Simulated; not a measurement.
# Simulated XPS, UPS and emission spectra of HfO2, part 3 of 3

What would valence photoemission of HfO2 look like, and what sets its shape?

DFT, PBE, plane-wave PAW, default files, scalar-relativistic (the session's first sound run).

So far. Step 3 (With spin–orbit coupling): At this level the gap is 4.50 eV on the path. Step 4 (With PBEsol): At this level the gap is 4.46 eV on the path.

**5. With r²SCAN**

This step: DFT, r2SCAN, plane-wave PAW, default files, scalar-relativistic.

The run is repeated with r²SCAN on the same cell, to see how much the levels hang on the functional.

The input, input.yaml:

```yaml
crystal:
  lattice:
    - [5.21946336, 0.0, 0.0]
    - [0.0, 5.00476369, 0.0]
    - [0.0, 0.0, 5.03268505]
  atoms:
    - { symbol: Hf, position: [0.966994, 0.73252082, 0.74144035] }
    - { symbol: Hf, position: [0.533006, 0.73252082, 0.24144035] }
    - { symbol: Hf, position: [0.466994, 0.26747918, 0.74144035] }
    - { symbol: Hf, position: [0.033006, 0.26747918, 0.24144035] }
    - { symbol: O, position: [0.63212745, 0.9286454, 0.87926726] }
    - { symbol: O, position: [0.86787255, 0.9286454, 0.37926726] }
    - { symbol: O, position: [0.23394852, 0.53988305, 0.49229239] }
    - { symbol: O, position: [0.26605148, 0.53988305, 0.99229239] }
    - { symbol: O, position: [0.76605148, 0.46011695, 0.99229239] }
    - { symbol: O, position: [0.73394852, 0.46011695, 0.49229239] }
    - { symbol: O, position: [0.13212745, 0.0713546, 0.87926726] }
    - { symbol: O, position: [0.36787255, 0.0713546, 0.37926726] }
kpoints:
  mp_grid: { grid: [4, 6, 6] }
  band_path:
    path:
      - [0.0, 0.0, 0.0]
      - [0.5, 0.0, 0.0]
      - [0.5, 0.5, 0.0]
      - [0.0, 0.5, 0.0]
      - [0.0, 0.0, 0.0]
      - [0.0, 0.0, 0.5]
      - [0.5, 0.0, 0.5]
      - [0.5, 0.5, 0.5]
      - [0.0, 0.5, 0.5]
      - [0.0, 0.0, 0.5]
    npoints: 10
scf:
  occupations: { method: fermi_dirac, width: 0.02 }
  n_extra_bands: 28
hamiltonian:
  xc: r2scan
  pseudopotentials: { kind: paw }
output:
  forces: true
  stress: true
  dos:
    projected: true
    de: 0.05
    e_range: [-30, 12]
    nscf_kmesh: { grid: [8, 8, 8] }
  fatbands: true
```

Launch:

```sh
$ dft run input.yaml --threads 4 --pin off --max-ram 8192MiB --backend cpu --events-out ev --progress --plain --runs-dir out
```

Numbers of over 12 decimals in the logs are rounded to 6 here.

Output:

```text
[...]
Crystal: 12 atoms, lattice volume = 131.465 Å³
Basis set: ecut = 500 eV, 3319 PW (Γ), exchange–correlation on 160×160×160 points (64 copies of the dense FFT grid, shifted against one another)
Bands: 104, of which v1, the nominal top of the filled ones, is band 76 counted from 1 (75 counted from 0)
Symmetry: 4 space group operations
[...]
k-points: 48 of 144 (time reversal used)
[...]
SCF iter   1: F=—  HF=-67505.256648 eV  |F-HF|=—  |Δ(HF+E_count)|=         —  Δρ=1.14e-2  dr2=1.42e-1  dr2_τ=8.58e-1  ethr=1.77e-3  ⟨swp⟩=6.0  Hψ=16443  notcnv=0  defer=485
[...]
SCF iter   8: F=-67505.464195 eV  HF=-67505.464195 eV  |F-HF|=2.38e-8  |Δ(HF+E_count)|=   1.22e-7  Δρ=6.69e-6  dr2=5.27e-8  dr2_τ=5.17e-9  ethr=6.58e-11  ⟨swp⟩=9.3  Hψ=23965  notcnv=0
SCF 1 converged in 8 iterations: F = -67505.464195 eV  dr2 = 5.27e-8
[...]
SCF converged after 8 iterations
Free energy (F): -67505.464195 eV
[...]
Internal energy: -67505.464195 eV  (E = F + TS)
E sigma→0 (E₀):  -67505.464195 eV
Fermi energy:    17.332931 eV
[...]
--- Forces (eV/Å), atoms counted from 1 ---
  atom   1  Hf     0.04301731    -0.01278569     0.04863261
  atom   2  Hf    -0.04301731    -0.01278569     0.04863261
  atom   3  Hf     0.04301731     0.01278569     0.04863261
  atom   4  Hf    -0.04301731     0.01278569     0.04863261
  atom   5  O     -0.02067414    -0.00908357    -0.00757063
  atom   6  O      0.02067414    -0.00908357    -0.00757063
  atom   7  O      0.01070989     0.03358692    -0.04109645
  atom   8  O     -0.01070989     0.03358692    -0.04109645
  atom   9  O     -0.01070989    -0.03358692    -0.04109645
  atom  10  O      0.01070989    -0.03358692    -0.04109645
  atom  11  O     -0.02067414     0.00908357    -0.00757063
  atom  12  O      0.02067414     0.00908357    -0.00757063
  max |Σ_I F_I| component: 1.38e-4 eV/Å
--- Stress (GPa, compression-positive) ---
        3.994682       0.000000       0.000000
        0.000000       4.047073       0.000000
        0.000000       0.000000       3.912762
  P = ⅓ Tr σ = 3.9848 GPa (39.848 kbar)
--- Band table (eV; the first three rows and the last of 48) ---
  k-point 0: bands = [... 72 lower, 14.1646, 14.6759, 14.7989, 14.8478, 20.3783, 20.6367, 20.7308, 21.1658, ... 24 higher]
  k-point 1: bands = [... 72 lower, 13.8534, 14.6248, 14.7479, 14.7747, 20.2788, 20.6305, 20.6899, 21.1674, ... 24 higher]
  k-point 2: bands = [... 72 lower, 14.2498, 14.5826, 14.6438, 14.6477, 20.0841, 20.3806, 20.6543, 20.9393, ... 24 higher]
  k-point 47: bands = [... 72 lower, 14.0141, 14.0141, 14.0141, 14.0141, 20.1087, 20.1087, 20.1087, 20.1087, ... 24 higher]
```

The job ended after 52 s (4 threads of AMD EPYC 9B45 (Zen 5), shared host; peak memory 1.7 GiB; 3.5 min of CPU time).

This step gave:

```yaml
free_energy: -67505.4642 eV
fermi_energy: 17.33 eV
pressure: 3.985 GPa
gap_on_the_k_mesh: 4.990 eV
gap_on_the_path: 5.079 eV
least_direct_gap_on_the_path: 5.201 eV
```

Electronic bands along the path, in eV, zero at the valence-band maximum; v1 is the highest filled band, c1 the lowest empty one:

| point | v4 | v3 | v2 | v1 | c1 | c2 | c3 | c4 |
| --- | --- | --- | --- | --- | --- | --- | --- | --- |
| Γ | -0.68 | -0.17 | -0.05 | 0.00 | 5.53 | 5.79 | 5.88 | 6.32 |
| halfway | -0.59 | -0.55 | -0.28 | -0.27 | 5.64 | 5.80 | 6.02 | 6.26 |
| X | -0.68 | -0.68 | -0.38 | -0.38 | 5.79 | 5.79 | 6.20 | 6.20 |
| halfway | -0.60 | -0.60 | -0.47 | -0.47 | 5.47 | 5.47 | 5.98 | 5.98 |
| S | -0.62 | -0.62 | -0.47 | -0.47 | 5.27 | 5.27 | 5.72 | 5.72 |
| halfway | -0.76 | -0.67 | -0.40 | -0.19 | 5.15 | 5.43 | 5.50 | 6.04 |
| Y | -0.80 | -0.39 | -0.18 | -0.11 | 5.10 | 5.48 | 5.56 | 6.19 |
| halfway | -0.73 | -0.53 | -0.19 | -0.07 | 5.40 | 5.66 | 5.87 | 5.97 |
| Γ | -0.68 | -0.17 | -0.05 | 0.00 | 5.53 | 5.79 | 5.88 | 6.32 |
| halfway | -0.79 | -0.25 | -0.15 | -0.14 | 5.33 | 5.72 | 5.79 | 6.21 |
| Z | -0.34 | -0.34 | -0.26 | -0.26 | 5.23 | 5.23 | 5.90 | 5.90 |
| halfway | -0.46 | -0.46 | -0.46 | -0.46 | 5.38 | 5.38 | 6.04 | 6.04 |
| U | -0.70 | -0.70 | -0.70 | -0.70 | 5.77 | 5.77 | 5.77 | 5.77 |
| halfway | -0.87 | -0.87 | -0.54 | -0.54 | 5.34 | 5.34 | 5.78 | 5.78 |
| R | -0.83 | -0.83 | -0.83 | -0.83 | 5.26 | 5.26 | 5.26 | 5.26 |
| halfway | -0.93 | -0.93 | -0.50 | -0.50 | 5.08 | 5.08 | 5.46 | 5.46 |
| T | -1.01 | -1.01 | -0.36 | -0.36 | 5.11 | 5.11 | 5.52 | 5.52 |
| halfway | -0.68 | -0.68 | -0.27 | -0.27 | 5.13 | 5.13 | 5.76 | 5.76 |
| Z | -0.34 | -0.34 | -0.26 | -0.26 | 5.23 | 5.23 | 5.90 | 5.90 |

Of the projections kept (Hf d, Hf f, O p, not projected), the largest for each band there; the rest of the weight can lie on other orbitals:

| point | v4 | v3 | v2 | v1 | c1 | c2 | c3 | c4 |
| --- | --- | --- | --- | --- | --- | --- | --- | --- |
| Γ | O p 0.89 | O p 0.97 | O p 0.96 | O p 0.98 | Hf d 0.80 | Hf d 0.95 | Hf d 0.87 | Hf d 0.86 |
| X | O p 0.91 | O p 0.91 | O p 0.95 | O p 0.95 | Hf d 0.86 | Hf d 0.86 | Hf d 0.79 | Hf d 0.79 |
| S | O p 0.93 | O p 0.93 | O p 0.94 | O p 0.94 | Hf d 0.82 | Hf d 0.82 | Hf d 0.88 | Hf d 0.88 |
| Y | O p 0.86 | O p 0.95 | O p 0.97 | O p 0.95 | Hf d 0.96 | Hf d 0.84 | Hf d 0.83 | Hf d 0.75 |
| Γ | O p 0.89 | O p 0.97 | O p 0.96 | O p 0.98 | Hf d 0.80 | Hf d 0.95 | Hf d 0.87 | Hf d 0.86 |
| Z | O p 0.95 | O p 0.95 | O p 0.95 | O p 0.95 | Hf d 0.87 | Hf d 0.87 | Hf d 0.93 | Hf d 0.93 |

The two runs compared:

| quantity | this run | base run | difference |
| --- | --- | --- | --- |
| gap on the path (eV) | 5.0793 | 4.5598 | 0.519 |
| least direct gap on the path (eV) | 5.2014 | 4.6721 | 0.529 |
| gap on the k-mesh (eV) | 4.9902 | 4.4672 | 0.523 |

One result that differs is the gap on the k-mesh, 4.99 eV against 4.47 eV.

At this level the gap is 5.08 eV on the path.

**6. Other settings**

This step: DFT, PBE, plane-wave PAW, default files, scalar-relativistic; changed: kpoints.mp_grid.grid = [2, 3, 3], scf.n_extra_bands = 2.

Other settings are tried.

Edit input.yaml of step 5 so:

```diff
@@ -19,21 +19,8 @@
 kpoints:
-  mp_grid: { grid: [4, 6, 6] }
-  band_path:
-    path:
-      - [0.0, 0.0, 0.0]
-      - [0.5, 0.0, 0.0]
-      - [0.5, 0.5, 0.0]
-      - [0.0, 0.5, 0.0]
-      - [0.0, 0.0, 0.0]
-      - [0.0, 0.0, 0.5]
-      - [0.5, 0.0, 0.5]
-      - [0.5, 0.5, 0.5]
-      - [0.0, 0.5, 0.5]
-      - [0.0, 0.0, 0.5]
-    npoints: 10
+  mp_grid: { grid: [2, 3, 3] }
 scf:
   occupations: { method: fermi_dirac, width: 0.02 }
-  n_extra_bands: 28
+  n_extra_bands: 2
 hamiltonian:
-  xc: r2scan
+  xc: pbe
   pseudopotentials: { kind: paw }
@@ -47,2 +34 @@
     nscf_kmesh: { grid: [8, 8, 8] }
-  fatbands: true
```

Output:

```text
[...]
Crystal: 12 atoms, lattice volume = 131.465 Å³
Basis set: ecut = 420 eV, 2577 PW (Γ), exchange–correlation on 72×72×72 points (8 copies of the dense FFT grid, shifted against one another)
Bands: 78, of which v1, the nominal top of the filled ones, is band 76 counted from 1 (75 counted from 0)
Symmetry: 4 space group operations
[...]
k-points: 8 of 18 (time reversal used)
[...]
SCF iter   1: F=—  HF=-67446.226853 eV  |F-HF|=—  |Δ(HF+E_count)|=         —  Δρ=3.58e-3  dr2=1.18e-2  ethr=1.77e-3  ⟨swp⟩=5.9  Hψ=2104  notcnv=0
[...]
SCF iter   8: F=-67446.227818 eV  HF=-67446.227818 eV  |F-HF|=7.17e-9  |Δ(HF+E_count)|=   3.43e-8  Δρ=4.68e-6  dr2=2.44e-8  ethr=6.58e-11  ⟨swp⟩=4.5  Hψ=2567  notcnv=0
SCF 1 converged in 8 iterations: F = -67446.227818 eV  dr2 = 2.44e-8
[...]
SCF converged after 8 iterations
Free energy (F): -67446.227818 eV
[...]
Internal energy: -67446.227818 eV  (E = F + TS)
E sigma→0 (E₀):  -67446.227818 eV
Fermi energy:    17.515037 eV
[...]
--- Forces (eV/Å), atoms counted from 1 ---
  atom   1  Hf     0.06242781    -0.03084867     0.08326823
  atom   2  Hf    -0.06242781    -0.03084867     0.08326823
  atom   3  Hf     0.06242781     0.03084867     0.08326823
  atom   4  Hf    -0.06242781     0.03084867     0.08326823
  atom   5  O     -0.03351889    -0.05028838    -0.00852985
  atom   6  O      0.03351889    -0.05028838    -0.00852985
  atom   7  O      0.03249673     0.08743669    -0.07473939
  atom   8  O     -0.03249673     0.08743669    -0.07473939
  atom   9  O     -0.03249673    -0.08743669    -0.07473939
  atom  10  O      0.03249673    -0.08743669    -0.07473939
  atom  11  O     -0.03351889     0.05028838    -0.00852985
  atom  12  O      0.03351889     0.05028838    -0.00852985
  max |Σ_I F_I| component: 4.07e-6 eV/Å
--- Stress (GPa, compression-positive) ---
        9.920684       0.000000       0.000000
        0.000000       9.925407       0.000000
        0.000000       0.000000       9.472789
  P = ⅓ Tr σ = 9.7730 GPa (97.730 kbar)
--- Band table (eV; the first three rows and the last of 8) ---
  k-point 0: bands = [... 72 lower, 14.5613, 15.0765, 15.1922, 15.2421, 20.2381, 20.4952]
  k-point 1: bands = [... 72 lower, 14.6477, 14.9850, 15.0377, 15.0433, 19.9600, 20.2461]
  k-point 2: bands = [... 72 lower, 14.4258, 14.7783, 15.0696, 15.1214, 19.9516, 20.3010]
  k-point 7: bands = [... 72 lower, 14.2352, 14.4803, 14.5409, 14.7511, 19.8282, 20.1608]
```

Wall time 10 s (4 threads); peak memory 1 GiB.

Residual by cycle:

cycle, log10 residual and a bar from the least value:
```
        1       -1.9 ##############################
        2       -2.8 #########################
        3       -3.3 #######################
        4       -4.4 #################
        5       -5.0 ##############
        6       -5.7 ##########
        7       -6.8 ####
        8       -7.6
```

The run finished with changed settings (kpoints.mp_grid.grid = [2, 3, 3] and scf.n_extra_bands = 2); it serves as a test.

Side by side:

```csv
quantity,this run,sound run,difference
free energy (eV),-67446.23,-67446.24,0.0171
energy at zero smearing (eV),-67446.23,-67446.24,0.0171
Fermi energy (eV),17.515,17.463,0.0515
pressure (GPa),9.7730,9.7573,0.0156
gap on the k-mesh (eV),4.5854,4.4672,0.118
```

One result that differs is the gap on the k-mesh, 4.59 eV against 4.47 eV.

**7. Results**

| Property | Result |
| --- | --- |
| least gap on the mesh and the path | 4.47 eV |
| strongest listed peak within 13 eV of the zero, at 1486.7 eV | 10.1 eV binding, mostly Hf 4f |
| strongest listed peak within 13 eV of the zero, at 21.2 eV | 1.5 eV binding, mostly O 2p |
| Hf 5d centre of the filled part | -6.17 eV (2.2 states an atom) |
| Hf 4f centre of the filled part | -10.12 eV (14.0 states an atom) |
| PBE (33 s on 4 threads) | gap 4.47 eV, highest Al Kα peak within 13 eV at 10.1 eV (Hf 4f) |
| spin–orbit (4.8 min on 4 threads) | gap 4.42 eV, highest Al Kα peak within 13 eV at 9.2 eV (Hf 4f) |
| PBEsol (33 s on 4 threads) | gap 4.36 eV, highest Al Kα peak within 13 eV at 10.1 eV (Hf 4f) |
| r²SCAN (52 s on 4 threads) | gap 4.99 eV, highest Al Kα peak within 13 eV at 10.2 eV (Hf 4f) |

What this shows: HfO2 is an insulator or semiconductor at the base level (gap 4.47 eV), and its valence spectrum changes with photon energy as the shells' cross sections do. At 21.2 eV the valence spectrum has its highest listed peaks within 8.65 eV at 0.7 eV (O 2p), 1.5 eV (O 2p), 1.9 eV (O 2p), 2.2 eV (O 2p) and 4.4 eV (O 2p). At 1486.7 eV the valence spectrum has its highest listed peak within 13 eV at 10.1 eV (Hf 4f). The shell named is the one with most of the intensity, cross sections included, not always the one with most states there. In the main run, from 1486.7 eV towards hard X-rays the O 2s share grows by 9 points, as its cross section falls more slowly with photon energy than those of the shells it gains on. With spin-orbit coupling on, the gap on the path moves from 4.56 to 4.50 eV. With PBEsol, the gap on the path moves from 4.56 to 4.46 eV. With r²SCAN, the gap on the path moves from 4.56 to 5.08 eV. At 21.2 eV the area is led by O 2p (81 %), at 5950 eV by Hf 4f (75 %), a shell that the model's window at 21.2 eV leaves out. Kohn–Sham levels aren't quasiparticle energies, so peak positions are approximate. Semilocal functionals underbind filled localised shells, so the Hf 4f peak should lie deeper in a measurement, and spin–orbit coupling splits d and f lines of heavy atoms. Each run has its own recipe for the spectra (widths, photon energies, in some runs the light), so peak heights and places can differ between runs for that reason too. The structure comes from a computed Materials Project entry, not from a measurement. Semilocal Kohn–Sham gaps are too small as a rule.

[Logs are printed without paths, hosts, clocks, repeated set-up lines and the standing remarks that a program may print on its own settings, such as how far it seeks lower states.]

[Hosts, paths, dates, database ids (printed as entryN), source tags and the programs' standing remarks are cut or masked in the printed files.]

[Maps of the electrostatic potential energy from the program leave out the sawtooth potential of an applied field or a dipole correction, so their vacuum need not be flat; work functions include it.]

[Peak lists hold at most the 14 tallest peaks of each spectrum; further lines can be left out.]
